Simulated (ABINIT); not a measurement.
# KMgF3 (Pm-3m): G0W0 in ABINIT against the wavefunction cutoff in GW, part 2 of 2

Aim: move the wavefunction cutoff in GW of a G0W0 run on KMgF3 (Pm-3m) over a wide range.

ABINIT 10.8.3; PBE and many-body steps on it, plane waves. Known limits of the many-body steps: not at the basis limit; coarse k mesh.

So far. Step 2 (Screening, 2×2×2 mesh, 46 bands, screening to 106.1 eV): Local fields lower ε∞ by 6 %. On a Γ-centred mesh this coarse the value itself is usually too large, while a short band sum pulls it down. Step 5 (19 Ha): The gap on the mesh goes from 7.35 eV to 11.31 eV, a correction of +3.96 eV.

**6. Screening, 2×2×2 mesh, 46 bands, screening to 106.1 eV**

This step: RPA screening on PBE, plane waves, norm-conserving pseudopotentials.

Input file run.abi:

```
acell 3*1.0 Angstrom
rprim 
  3.985900000000 0.000000000000 0.000000000000
  0.000000000000 3.985900000000 0.000000000000
  0.000000000000 0.000000000000 3.985900000000
ntypat 3
znucl 19 12 9
natom 5
typat 1 2 3 3 3
xred 
  0.500000000000 0.500000000000 0.500000000000
  0.000000000000 0.000000000000 0.000000000000
  0.500000000000 0.000000000000 0.000000000000
  0.000000000000 0.500000000000 0.000000000000
  0.000000000000 0.000000000000 0.500000000000
pp_dirpath "pseudos"
pseudos "K.upf, Mg.upf, F.upf"
ecut 38
ngkpt 2 2 2
nshiftk 1
shiftk 0 0 0
kptopt 1
chksymbreak 0
istwfk *1
occopt 1
irdwfk 1
optdriver 3
nband 46
ecuteps 3.9
inclvkb 2
awtr 1
symchi 1
ecutwfn 28.5
indata_prefix "in"
outdata_prefix "out"
tmpdata_prefix "tmp"
```

The run is started by

```bash
OMP_NUM_THREADS=1 mpirun -n 4 abinit run.abi > log
```

What it wrote:

```text
.Version 10.8.3 of ABINIT. v10.8.2 released Aug 2026.

 Symmetries : space group Pm -3 m (#221); Bravais cP (primitive cubic)
[... echo of the input left out ...]
== DATASET  1 ==================================================================
-   mpi_nproc: 4, omp_nthreads: 1 (-1 if OMP is not activated)

--- !DatasetInfo
iteration_state: {dtset: 1, }
dimensions: {natom: 5, nkpt: 4, mband: 46, nsppol: 1, nspinor: 1, nspden: 1, mpw: 3136, }
cutoff_energies: {ecut:  28.5, pawecutdg:  -1.0, }
[...]
--------------------------------------------------------------------------------
[... chi0 elements left out ...]
 For q-point:  0.000010 0.000020 0.000030
  dielectric constant =   1.9790
  dielectric constant without local fields =   2.1011

  Average fulfillment of the sum rule on Im[epsilon] for q-point    1 :     21.73  [%]
[... wings left out ...]
  q-point number  2        q = ( 0.500000, 0.000000, 0.000000) [r.l.u.]
--------------------------------------------------------------------------------
[... chi0 elements left out ...]
  Average fulfillment of the sum rule on Im[epsilon] for q-point    2 :     29.77  [%]

 [... 2 further q-points ...]
```

Run time: 4.4 s. Hardware: 4 MPI ranks of Arm Neoverse V1, shared host; peak memory 0.43 GiB.

Numbers from this step:

```
ε∞ with local fields, on this mesh, along the program's q direction : 1.979
the same without local fields                                       : 2.101
plasma frequency                                                    : 29.51 eV
plane waves in the screening matrix                                 : 171
```

**7. 28.5 Ha**

This step: G0W0 on PBE, plane waves, norm-conserving pseudopotentials.

Edit run.abi of step 6 so:

```diff
@@ -26,8 +26,17 @@
 irdwfk 1
-optdriver 3
+optdriver 4
 nband 46
+gwcalctyp 0
+ecutsigx 28.5
+symsigma 1
+nkptgw 2
+kptgw 
+  0.5000000000 0.5000000000 0.5000000000
+  0.0000000000 0.0000000000 0.0000000000
+bdgw 
+  18 23
+  18 23
 ecuteps 3.9
-inclvkb 2
-awtr 1
-symchi 1
+irdscr 1
+ppmodel 1
 ecutwfn 28.5
```

What it wrote:

```text
.Version 10.8.3 of ABINIT. v10.8.2 released Aug 2026.

 Symmetries : space group Pm -3 m (#221); Bravais cP (primitive cubic)
[... echo of the input left out ...]
== DATASET  1 ==================================================================
-   mpi_nproc: 4, omp_nthreads: 1 (-1 if OMP is not activated)

--- !DatasetInfo
iteration_state: {dtset: 1, }
dimensions: {natom: 5, nkpt: 4, mband: 46, nsppol: 1, nspinor: 1, nspden: 1, mpw: 3136, }
cutoff_energies: {ecut:  28.5, pawecutdg:  -1.0, }
[...]
Band     E0 <VxcDFT>   SigX SigC(E0)      Z dSigC/dE  Sig(E)    E-E0       E
[...]
22  10.942 -10.107  -4.678  -2.242   0.904  -0.107  -7.226   2.880  13.822
       23  10.942 -10.107  -4.678  -2.242   0.904  -0.107  -7.226   2.880  13.822

== END DATASET(S) ==============================================================
================================================================================

 -outvars: echo values of variables after computation  --------
           etotal      0.0000000000E+00
            nband          46
             nkpt           4
          spgroup         221
 [... the other variables as echoed above ...]

 Calculation completed.
```

Wall time 4 s (4 MPI ranks); peak memory 0.5 GiB.

This step gave:

```
G0W0 gap on the points computed              : 11.33 eV
starting gap on the mesh                     : 7.353 eV
k of the valence top                         : 0.5, 0.5, 0.5
k of the conduction bottom                   : 0, 0, 0
least direct G0W0 gap on the computed points : 11.69 eV
```

Against the run before, the gap moves by +0.023 eV.

**8. Screening, 2×2×2 mesh, 46 bands, screening to 106.1 eV**

This step: RPA screening on PBE, plane waves, norm-conserving pseudopotentials.

Edit run.abi of step 7 so:

```diff
@@ -26,18 +26,8 @@
 irdwfk 1
-optdriver 4
+optdriver 3
 nband 46
-gwcalctyp 0
-ecutsigx 28.5
-symsigma 1
-nkptgw 2
-kptgw 
-  0.5000000000 0.5000000000 0.5000000000
-  0.0000000000 0.0000000000 0.0000000000
-bdgw 
-  18 23
-  18 23
 ecuteps 3.9
-irdscr 1
-ppmodel 1
-ecutwfn 28.5
+inclvkb 2
+awtr 1
+symchi 1
 indata_prefix "in"
```

What it wrote:

```text
.Version 10.8.3 of ABINIT. v10.8.2 released Aug 2026.

 Symmetries : space group Pm -3 m (#221); Bravais cP (primitive cubic)
[... echo of the input left out ...]
== DATASET  1 ==================================================================
-   mpi_nproc: 4, omp_nthreads: 1 (-1 if OMP is not activated)

--- !DatasetInfo
iteration_state: {dtset: 1, }
dimensions: {natom: 5, nkpt: 4, mband: 46, nsppol: 1, nspinor: 1, nspden: 1, mpw: 4801, }
cutoff_energies: {ecut:  38.0, pawecutdg:  -1.0, }
[...]
--------------------------------------------------------------------------------
[... chi0 elements left out ...]
 For q-point:  0.000010 0.000020 0.000030
  dielectric constant =   1.9779
  dielectric constant without local fields =   2.0999

  Average fulfillment of the sum rule on Im[epsilon] for q-point    1 :     21.73  [%]
[... wings left out ...]
  q-point number  2        q = ( 0.500000, 0.000000, 0.000000) [r.l.u.]
--------------------------------------------------------------------------------
[... chi0 elements left out ...]
  Average fulfillment of the sum rule on Im[epsilon] for q-point    2 :     29.78  [%]

 [... 2 further q-points ...]
```

Elapsed: 5.5 s, on 4 MPI ranks; peak memory 0.47 GiB; 21 s of CPU time.

Numbers from this step:

* ε∞ with local fields, on this mesh, along the program's q direction: 1.978
* the same without local fields: 2.100
* plasma frequency: 29.51 eV
* plane waves in the screening matrix: 171

**9. 38 Ha**

This step: G0W0 on PBE, plane waves, norm-conserving pseudopotentials.

Edit run.abi of step 8 so:

```diff
@@ -26,8 +26,17 @@
 irdwfk 1
-optdriver 3
+optdriver 4
 nband 46
+gwcalctyp 0
+ecutsigx 38
+symsigma 1
+nkptgw 2
+kptgw 
+  0.5000000000 0.5000000000 0.5000000000
+  0.0000000000 0.0000000000 0.0000000000
+bdgw 
+  18 23
+  18 23
 ecuteps 3.9
-inclvkb 2
-awtr 1
-symchi 1
+irdscr 1
+ppmodel 1
 indata_prefix "in"
```

What it wrote:

```text
.Version 10.8.3 of ABINIT. v10.8.2 released Aug 2026.

 Symmetries : space group Pm -3 m (#221); Bravais cP (primitive cubic)
[... echo of the input left out ...]
== DATASET  1 ==================================================================
-   mpi_nproc: 4, omp_nthreads: 1 (-1 if OMP is not activated)

--- !DatasetInfo
iteration_state: {dtset: 1, }
dimensions: {natom: 5, nkpt: 4, mband: 46, nsppol: 1, nspinor: 1, nspden: 1, mpw: 4801, }
cutoff_energies: {ecut:  38.0, pawecutdg:  -1.0, }
[...]
Band     E0 <VxcDFT>   SigX SigC(E0)      Z dSigC/dE  Sig(E)    E-E0       E
[...]
22  10.942 -10.106  -4.678  -2.241   0.904  -0.107  -7.226   2.880  13.822
       23  10.942 -10.106  -4.678  -2.241   0.904  -0.107  -7.226   2.880  13.822

== END DATASET(S) ==============================================================
================================================================================

 -outvars: echo values of variables after computation  --------
           etotal      0.0000000000E+00
            nband          46
             nkpt           4
          spgroup         221
 [... the other variables as echoed above ...]

 Calculation completed.
```

Elapsed: 4.5 s, on 4 MPI ranks; peak memory 0.62 GiB.

This step gave:

```yaml
g0w0_gap_on_the_points_computed: 11.37 eV
starting_gap_on_the_mesh: 7.353 eV
k_of_the_valence_top: 0.5, 0.5, 0.5
k_of_the_conduction_bottom: 0, 0, 0
least_direct_g0w0_gap_on_the_computed_points: 11.73 eV
```

Against the run before, the gap moves by +0.033 eV.

**10. Side by side**

Times are wall times on 4 MPI ranks of Arm Neoverse V1, shared host, good to a factor of about two. A run's time includes the screening step that it read.

| run | mesh | bands | screening cutoff (eV) | DFT gap (eV) | gap on the mesh (eV) | direct (eV) | ε∞ used | time |
| --- | --- | --- | --- | --- | --- | --- | --- | --- |
| 11.4 Ha | 2×2×2 | 46 | 106.1 | 7.353 | 10.992 | 11.427 | 2.07 | 6.8 s |
| 19 Ha | 2×2×2 | 46 | 106.1 | 7.353 | 11.311 | 11.669 | 2.00 | 7.6 s |
| 28.5 Ha | 2×2×2 | 46 | 106.1 | 7.353 | 11.334 | 11.693 | 1.98 | 8.3 s |
| 38 Ha | 2×2×2 | 46 | 106.1 | 7.353 | 11.367 | 11.726 | 1.98 | 10 s |

**11. Outcome**

| Quantity | Value |
| --- | --- |
| 11.4 Ha | 10.992 eV |
| 19 Ha | 11.311 eV |
| 28.5 Ha | 11.334 eV |
| 38 Ha | 11.367 eV |
| known limits | not at the basis limit; coarse k mesh |

**Reading.** The setting moved: wavefunction cutoff in GW. From 11.4 Ha to 38 Ha the gap moves by +0.37 eV. The last step still moves it by +0.033 eV. Bands and screening cutoff are coupled, so a series along one setting does not show full convergence. The exchange cutoff follows the wavefunction cutoff here. Bands and cutoff are finite, so the gap is not at the basis limit. The miss can reach some tenths of an eV and take either sign; the mesh is an error of its own. In the G0W0 runs levels were corrected at 2 k points alone, so a gap called «on the mesh» is the least over those, and an edge elsewhere would be missed. The 2×2×2 mesh is coarse for this cell, which bears on the long-range parts of exchange and screening. This is the ideal cubic cell; many perovskites, halides above all, are cubic only on average, and local tilts or off-centring can widen the gap.

[Paths, hosts, dates, memory and timing lines, banners, echoed tables and standing remarks are left out of the program output.]

[Logs are printed without paths, hosts, clocks, repeated set-up lines and the standing remarks that a program may print on its own settings, such as how far it seeks lower states.]

[Runs of the session that timed out or met a known fault of the program may be left out.]

[Hosts, paths, dates, database ids (printed as entryN), source tags and the programs' standing remarks are cut or masked in the printed files.]

[G0W0 gaps are taken among the corrected bands and points alone; a level outside them can change the order at an edge.]

[Where the unnamed code stands beside ABINIT at settings called matched, ABINIT's density can come from a denser mesh and the files from another edition; pairs whose starting gaps differed by over 0.03 eV were left out, so agreement reads better than it is.]
